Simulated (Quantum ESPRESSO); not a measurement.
# Phonon transport in PbS (Fm-3m) with pw.x and phono3py

How well does the lattice of PbS conduct heat, and how do the transport settings change the answer?

Experimental results on record:
- thermal conductivity 2.9 W/m/K near room temperature (given in “Combining the AFLOW GIBBS and Elastic Libraries to efficiently and robustly screen thermo-mechanical properties of solids”, 2017, arXiv:1611.05714)
- thermal conductivity 2.9 W/m/K near room temperature (given in “Predicting the lattice thermal conductivity of solids by solving the Boltzmann transport equation: AFLOW - AAPL an automated, accurate and efficient framework”, 2017, arXiv:1611.05481)

Method: DFT LDA, scalar-relativistic, plane waves, GBRV ultrasoft pseudopotentials, in Quantum ESPRESSO 7.5.

The database entry behind the starting cell differs from later determinations by our own check (about 0.1 % short), so it need not match the best structure at ambient conditions.

**1. The starting structure**

The structure is cubic, space group Fm-3m (No. 225). Conventional cell: a = 5.931 Å, b = 5.931 Å, c = 5.931 Å, α = 90.00°, β = 90.00°, γ = 90.00°. Nearest to Pb lie 6 S at 2.97 Å. Nearest to S lie 6 Pb at 2.97 Å. Farther neighbours and most contacts between anions are not listed.

**2. Probe on a coarse mesh**

A cheap single point shows whether the cell is a metal or an insulator and how far it is from rest; that sets the k-mesh and the occupations of what follows.

Contents of probe.in:

```
&control
   calculation = 'scf'
   prefix = 'x'
   outdir = './tmp'
   pseudo_dir = './pseudo'
   tprnfor = .true.
   tstress = .true.
   verbosity = 'high'
/
&system
   ibrav = 0
   nat = 2
   ntyp = 2
   ecutwfc = 40.0
   ecutrho = 240.0
   occupations = 'smearing'
   smearing = 'gaussian'
   degauss = 0.01
/
&electrons
   conv_thr = 1.0d-07
   mixing_beta = 0.7
   electron_maxstep = 100
/
ATOMIC_SPECIES
 Pb    207.2000  Pb.upf
 S      32.0600  S.upf
CELL_PARAMETERS angstrom
     0.000000000    2.965750000    2.965750000
     2.965750000    0.000000000    2.965750000
     2.965750000    2.965750000    0.000000000
ATOMIC_POSITIONS crystal
 Pb     0.000000000   0.000000000   0.000000000
 S      0.500000000   0.500000000   0.500000000
K_POINTS automatic
 6 6 6 0 0 0
```

Started as:

```bash
> OMP_NUM_THREADS=1 mpirun -n 8 pw.x -nk 8 -in probe.in > probe.out
```

Log:

```text
Program PWSCF v.7.5

     This program is part of the open-source Quantum ESPRESSO suite
     for quantum simulation of materials; please cite
         "P. Giannozzi et al., J. Phys.:Condens. Matter 21 395502 (2009);
         "P. Giannozzi et al., J. Phys.:Condens. Matter 29 465901 (2017);
         "P. Giannozzi et al., J. Chem. Phys. 152 154105 (2020);
     in publications or presentations arising from this work. More details at

     Message from routine setup:
     using ibrav=0 with symmetry is DISCOURAGED, use correct ibrav instead

     G-vector sticks info
     --------------------
     sticks:   dense  smooth     PW     G-vecs:    dense   smooth      PW
     Sum        1039     685    211                22219    12039    2085

     Using Slab Decomposition

     bravais-lattice index     =            0
     lattice parameter (alat)  =       7.9259  a.u.
     unit-cell volume          =     352.0710 (a.u.)^3
     number of atoms/cell      =            2
     number of atomic types    =            2
     number of electrons       =        20.00
     number of Kohn-Sham states=           14
     kinetic-energy cutoff     =      40.0000  Ry
     charge density cutoff     =     240.0000  Ry
     scf convergence threshold =      1.0E-07
     mixing beta               =       0.7000
     number of iterations used =            8  plain     mixing
     Exchange-correlation=  SLA  PZ   NOGX NOGC
                           (   1   1   0   0   0   0   0)

     celldm(1)=   7.925897  celldm(2)=   0.000000  celldm(3)=   0.000000
     celldm(4)=   0.000000  celldm(5)=   0.000000  celldm(6)=   0.000000

     crystal axes: (cart. coord. in units of alat)
               a(1) = (   0.000000   0.707107   0.707107 )
               a(2) = (   0.707107   0.000000   0.707107 )
               a(3) = (   0.707107   0.707107   0.000000 )

     reciprocal axes: (cart. coord. in units 2 pi/alat)
               b(1) = ( -0.707107  0.707107  0.707107 )
               b(2) = (  0.707107 -0.707107  0.707107 )
               b(3) = (  0.707107  0.707107 -0.707107 )

     PseudoPot. # 1 for Pb read from file:
     ./pseudo/Pb.upf
     Pseudo is Ultrasoft + core correction, Zval = 14.0
     Using radial grid of  899 points,  6 beta functions with:
                l(1) =   0
                l(2) =   0
                l(3) =   1
                l(4) =   1
                l(5) =   2
                l(6) =   2
     Q(r) pseudized with  6 coefficients,  rinner =    1.000   1.000   1.000
                                                       1.000   1.000

     PseudoPot. # 2 for S  read from file:
     ./pseudo/S.upf
     Pseudo is Ultrasoft + core correction, Zval =  6.0
     Using radial grid of  907 points,  6 beta functions with:
                l(1) =   0
                l(2) =   0
                l(3) =   1
                l(4) =   1
                l(5) =   2
                l(6) =   2
     Q(r) pseudized with  8 coefficients,  rinner =    1.300   1.300   1.300
                                                       1.300   1.300

     atomic species   valence    mass     pseudopotential
     Pb               14.00   207.20000     Pb( 1.00)
     S                 6.00    32.06000     S ( 1.00)

     48 Sym. Ops., with inversion, found

                                    s                        frac. trans.

      isym =  1     identity

 cryst.   s( 1) = (     1          0          0      )
                  (     0          1          0      )
                  (     0          0          1      )

 cart.    s( 1) = (  1.0000000 -0.0000000  0.0000000 )
                  ( -0.0000000  1.0000000  0.0000000 )
                  ( -0.0000000  0.0000000  1.0000000 )

      isym =  2     180 deg rotation - cart. axis [0,0,1]

 cryst.   s( 2) = (     0          1         -1      )
                  (     1          0         -1      )
                  (     0          0         -1      )

 cart.    s( 2) = ( -1.0000000  0.0000000  0.0000000 )
                  (  0.0000000 -1.0000000  0.0000000 )
                  (  0.0000000 -0.0000000  1.0000000 )

      isym =  3     180 deg rotation - cart. axis [0,1,0]

 cryst.   s( 3) = (     0         -1          1      )
                  (     0         -1          0      )
                  (     1         -1          0      )

 cart.    s( 3) = ( -1.0000000 -0.0000000 -0.0000000 )
                  (  0.0000000  1.0000000 -0.0000000 )
                  (  0.0000000  0.0000000 -1.0000000 )

      isym =  4     180 deg rotation - cart. axis [1,0,0]

 cryst.   s( 4) = (    -1          0          0      )
                  (    -1          0          1      )
                  (    -1          1          0      )

 cart.    s( 4) = (  1.0000000  0.0000000 -0.0000000 )
                  ( -0.0000000 -1.0000000 -0.0000000 )
                  ( -0.0000000 -0.0000000 -1.0000000 )

      isym =  5     180 deg rotation - cart. axis [1,1,0]

 cryst.   s( 5) = (    -1          0          1      )
[...]
cart.    s( 5) = ( -0.0000000  1.0000000 -0.0000000 )
[...]
isym =  6     180 deg rotation - cart. axis [1,-1,0]

 cryst.   s( 6) = (     0         -1          0      )
[...]
cart.    s( 6) = (  0.0000000 -1.0000000 -0.0000000 )
[...]
isym =  7      90 deg rotation - cart. axis [0,0,-1]

 cryst.   s( 7) = (     0          1          0      )
[...]
cart.    s( 7) = (  0.0000000  1.0000000  0.0000000 )
[...]
isym =  8      90 deg rotation - cart. axis [0,0,1]

 cryst.   s( 8) = (     1          0         -1      )
[...]
cart.    s( 8) = ( -0.0000000 -1.0000000  0.0000000 )
[...]
isym =  9     180 deg rotation - cart. axis [1,0,1]

 cryst.   s( 9) = (    -1          1          0      )
[...]
cart.    s( 9) = (  0.0000000  0.0000000  1.0000000 )
[...]
isym = 10     180 deg rotation - cart. axis [-1,0,1]

 cryst.   s(10) = (     0          0         -1      )
[...]
cart.    s(10) = ( -0.0000000  0.0000000 -1.0000000 )
[...]
isym = 11      90 deg rotation - cart. axis [0,1,0]

 cryst.   s(11) = (     0          0          1      )
[...]
cart.    s(11) = ( -0.0000000 -0.0000000  1.0000000 )
[...]
isym = 12      90 deg rotation - cart. axis [0,-1,0]

 cryst.   s(12) = (     1         -1          0      )
[...]
5.8105   7.2286  10.5107  13.0031  13.0031  13.6034

     occupation numbers
     1.0000   1.0000   1.0000   1.0000   1.0000   1.0000   1.0000   1.0000
     1.0000   1.0000   0.0000   0.0000   0.0000   0.0000

          k = 0.3536 0.1179-0.1179 (  1498 PWs)   bands (ev):

    -8.4508  -8.4153  -8.4037  -8.3815  -8.3696  -4.4416   0.5554   5.6880
     5.7258   6.8575  10.2340  11.9602  12.2522  14.0707

     occupation numbers
     1.0000   1.0000   1.0000   1.0000   1.0000   1.0000   1.0000   1.0000
     1.0000   1.0000   0.0000   0.0000   0.0000   0.0000

          k =-0.2357-0.4714 0.4714 (  1493 PWs)   bands (ev):

    -8.4602  -8.4171  -8.4035  -8.3747  -8.3590  -3.8842  -0.3398   5.3331
     5.9687   6.8418   9.9871  11.1290  11.7068  15.4774

     occupation numbers
     1.0000   1.0000   1.0000   1.0000   1.0000   1.0000   1.0000   1.0000
     1.0000   1.0000   0.0000   0.0000   0.0000   0.0000

          k =-0.1179-0.3536 0.3536 (  1509 PWs)   bands (ev):

    -8.4450  -8.4220  -8.3999  -8.3733  -8.3721  -4.0380  -0.1809   5.0125
     6.4665   7.5749   9.3936  10.4956  12.0930  15.6943

     occupation numbers
     1.0000   1.0000   1.0000   1.0000   1.0000   1.0000   1.0000   1.0000
     1.0000   1.0000   0.0000   0.0000   0.0000   0.0000

          k = 0.0000-0.2357 0.2357 (  1502 PWs)   bands (ev):

[...]
occupation numbers
[...]
k = 0.4714 0.0000-0.0000 (  1503 PWs)   bands (ev):

[...]
occupation numbers
[...]
k =-0.1179-0.5893 0.5893 (  1501 PWs)   bands (ev):

[...]
occupation numbers
[...]
k =-0.0000-0.4714 0.4714 (  1516 PWs)   bands (ev):

[...]
occupation numbers
[...]
k =-0.7071 0.0000 0.0000 (  1524 PWs)   bands (ev):

    -8.5582  -8.4368  -8.3735  -8.3472  -8.3472  -3.5431   0.9721   3.0650
[...]
occupation numbers
     1.0000   1.0000   1.0000   1.0000   1.0000   1.0000   1.0000   1.0000
[...]
k =-0.2357-0.4714 0.7071 (  1508 PWs)   bands (ev):

    -8.4807  -8.4114  -8.4040  -8.3696  -8.3642  -3.9368   0.1791   4.6456
[...]
occupation numbers
     1.0000   1.0000   1.0000   1.0000   1.0000   1.0000   1.0000   1.0000
     1.0000   1.0000   0.0000   0.0000   0.0000   0.0000

          k =-0.1179-0.3536 0.5893 (  1512 PWs)   bands (ev):

    -8.4916  -8.4087  -8.3912  -8.3875  -8.3548  -3.6241  -0.0614   4.3151
     4.5614   7.2899  10.0374  12.3380  12.6673  15.6936

     occupation numbers
     1.0000   1.0000   1.0000   1.0000   1.0000   1.0000   1.0000   1.0000
     1.0000   1.0000   0.0000   0.0000   0.0000   0.0000

          k =-0.7071 0.2357 0.0000 (  1510 PWs)   bands (ev):

    -8.5258  -8.4154  -8.3906  -8.3706  -8.3471  -3.5079   0.3869   3.4376
     4.3142   6.5000  11.3502  12.4609  13.3049  15.0525

     occupation numbers
     1.0000   1.0000   1.0000   1.0000   1.0000   1.0000   1.0000   1.0000
     1.0000   1.0000   0.0000   0.0000   0.0000   0.0000

     the Fermi energy is     8.4027 ev

!    total energy              =    -188.19731795 Ry
     estimated scf accuracy    <       0.00000005 Ry
     smearing contrib. (-TS)   =      -0.00009734 Ry
     internal energy E=F+TS    =    -188.19722061 Ry

     The total energy is F=E-TS. E is the sum of the following terms:
     one-electron contribution =     -36.90773508 Ry
     hartree contribution      =      31.43306305 Ry
     xc contribution           =     -71.49290452 Ry
     ewald contribution        =    -111.22964406 Ry

     convergence has been achieved in   8 iterations

     negative rho (up, down):  1.612E-02 0.000E+00

     Forces acting on atoms (cartesian axes, Ry/au):

     atom    1 type  1   force =    -0.00000000   -0.00000000    0.00000000
     atom    2 type  2   force =     0.00000000    0.00000000   -0.00000000
     The non-local contrib.  to forces
     atom    1 type  1   force =    -0.00000000    0.00000000   -0.00000000
     atom    2 type  2   force =     0.00000000    0.00000000    0.00000000
     The ionic contribution  to forces
     atom    1 type  1   force =     0.00000000    0.00000000    0.00000000
     atom    2 type  2   force =     0.00000000   -0.00000000    0.00000000
     The local contribution  to forces
     atom    1 type  1   force =     0.00000000   -0.00000000   -0.00000000
     atom    2 type  2   force =    -0.00000000   -0.00000000   -0.00000000
     The core correction contribution to forces
     atom    1 type  1   force =    -0.00000000   -0.00000000    0.00000000
     atom    2 type  2   force =    -0.00000000    0.00000000   -0.00000000
     The Hubbard contrib.    to forces
     atom    1 type  1   force =     0.00000000    0.00000000    0.00000000
     atom    2 type  2   force =     0.00000000    0.00000000    0.00000000
     The SCF correction term to forces
     atom    1 type  1   force =    -0.00000000   -0.00000000   -0.00000000
     atom    2 type  2   force =     0.00000000   -0.00000000   -0.00000000

     Total force =     0.000000     Total SCF correction =     0.000000

     Computing stress (Cartesian axis) and pressure

     negative rho (up, down):  1.612E-02 0.000E+00
          total   stress  (Ry/bohr**3)                   (kbar)     P=      -27.71
  -0.00018839  -0.00000000   0.00000000          -27.71       -0.00        0.00
  -0.00000000  -0.00018839  -0.00000000           -0.00      -27.71       -0.00
  -0.00000000  -0.00000000  -0.00018839           -0.00       -0.00      -27.71

     kinetic stress (kbar)   9318.65      0.00      0.00
                                0.00   9318.65      0.00
                                0.00      0.00   9318.65

     local   stress (kbar)    466.64     -0.00     -0.00
                               -0.00    466.64      0.00
                               -0.00      0.00    466.64

     nonloc. stress (kbar)   5769.03      0.00      0.00
                                0.00   5769.03      0.00
                                0.00      0.00   5769.03

     hartree stress (kbar)   4377.87     -0.00      0.00
                               -0.00   4377.87      0.00
                                0.00      0.00   4377.87

     exc-cor stress (kbar)  17271.68      0.00      0.00
                                0.00  17271.68      0.00
                                0.00      0.00  17271.68

     corecor stress (kbar) -21739.97     -0.00     -0.00
                               -0.00 -21739.97     -0.00
                               -0.00     -0.00 -21739.97

     ewald   stress (kbar) -15491.62      0.00      0.00
                                0.00 -15491.62      0.00
                                0.00      0.00 -15491.62

     hubbard stress (kbar)      0.00      0.00      0.00
                                0.00      0.00      0.00
                                0.00      0.00      0.00

     DFT-D   stress (kbar)      0.00      0.00      0.00
[...]
XDM     stress (kbar)      0.00      0.00      0.00
[...]
dft-nl  stress (kbar)      0.00      0.00      0.00
                                0.00      0.00      0.00
                                0.00      0.00      0.00

     TS-vdW  stress (kbar)      0.00      0.00      0.00
                                0.00      0.00      0.00
                                0.00      0.00      0.00

     MDB     stress (kbar)      0.00      0.00      0.00
                                0.00      0.00      0.00
                                0.00      0.00      0.00

     3D-RISM stress (kbar)      0.00      0.00      0.00
                                0.00      0.00      0.00
                                0.00      0.00      0.00

     Writing all to output data dir ./tmp/x.save/ :
     XML data file, charge density, pseudopotentials, collected wavefunctions

   JOB DONE.
```

It took 1.8 s on 8 MPI ranks of Arm Neoverse V2, shared host.

This step gave:

```
volume per atom   : 26.09 Å³
pressure          : -2.771 GPa
gap on the k-mesh : 0.2378 eV
```

The start is under -2.8 GPa at this level and looks like an insulator or semiconductor on this mesh.

[end of part 1 of 4]

[Logs are printed without paths, hosts, clocks, repeated set-up lines and the standing remarks that a program may print on its own settings, such as how far it seeks lower states.]

[Hosts, paths, dates, database ids (printed as entryN), source tags and the programs' standing remarks are cut or masked in the printed files.]

[A step with changed settings may run another functional than the one named; its input shows which.]

[Of the runs on displaced cells, only some may be shown.]
